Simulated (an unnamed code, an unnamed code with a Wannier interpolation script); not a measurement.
Rows from a G0W0 calculation on CaSnO3 (R-3) (unnamed code; G0W0 on LDA, plane waves, PAW; 4×4×4 mesh, 554 empty bands, screening to 150 eV), in eV. Spin-orbit coupling is left out.

```tsv
row	k	band	start	Σx	Σc at the solution	Vxc
A	Γ	v1	6.953	-25.773	4.337	-20.681
B	Γ	c1	10.331	-12.327	-3.423	-16.781
C	(0.000, 0.250, 0.250)	c1	11.346	-13.593	-3.583	-18.395
D	(0.000, 0.250, 0.250)	c2	13.306	-12.947	-4.482	-19.011
E	Γ	c2	13.502	-13.462	-4.488	-19.493
F	(0.000, 0.250, 0.250)	v1	7.224	-26.168	4.416	-20.985
```

Question: Work out each quasiparticle level and how far it moved.

The quasiparticle equation reads E = start + Σx + Σc(E) − Vxc.

```tsv
row	E (eV)	shift (eV)
A	6.199	−0.754
B	11.362	+1.030
C	12.564	+1.218
D	14.889	+1.582
E	15.045	+1.543
F	6.458	−0.766
```

The gap over the computed points goes from 3.10 eV to 4.90 eV.

Limits: not at the basis limit; no spin-orbit coupling.

Cost of the run (unnamed code, G0W0, LDA, CaSnO3, 10 atoms, k-mesh 4×4×4, cutoff 420 eV, 554 empty bands, screening cutoff 150 eV, contour deformation): 5.8 min of wall time on 1 × NVIDIA H100 80GB HBM3 (shared by up to 6 runs) with 3 threads of AMD EPYC 7R13 (Zen 3), shared host.

[Paths, hosts, dates, memory and timing lines, banners, echoed tables and standing remarks are left out of the program output.]

[Logs are printed without paths, hosts, clocks, repeated set-up lines and the standing remarks that a program may print on its own settings, such as how far it seeks lower states.]

[Runs of the session that timed out or met a known fault of the program may be left out.]

[Hosts, paths, dates, database ids (printed as entryN), source tags and the programs' standing remarks are cut or masked in the printed files.]
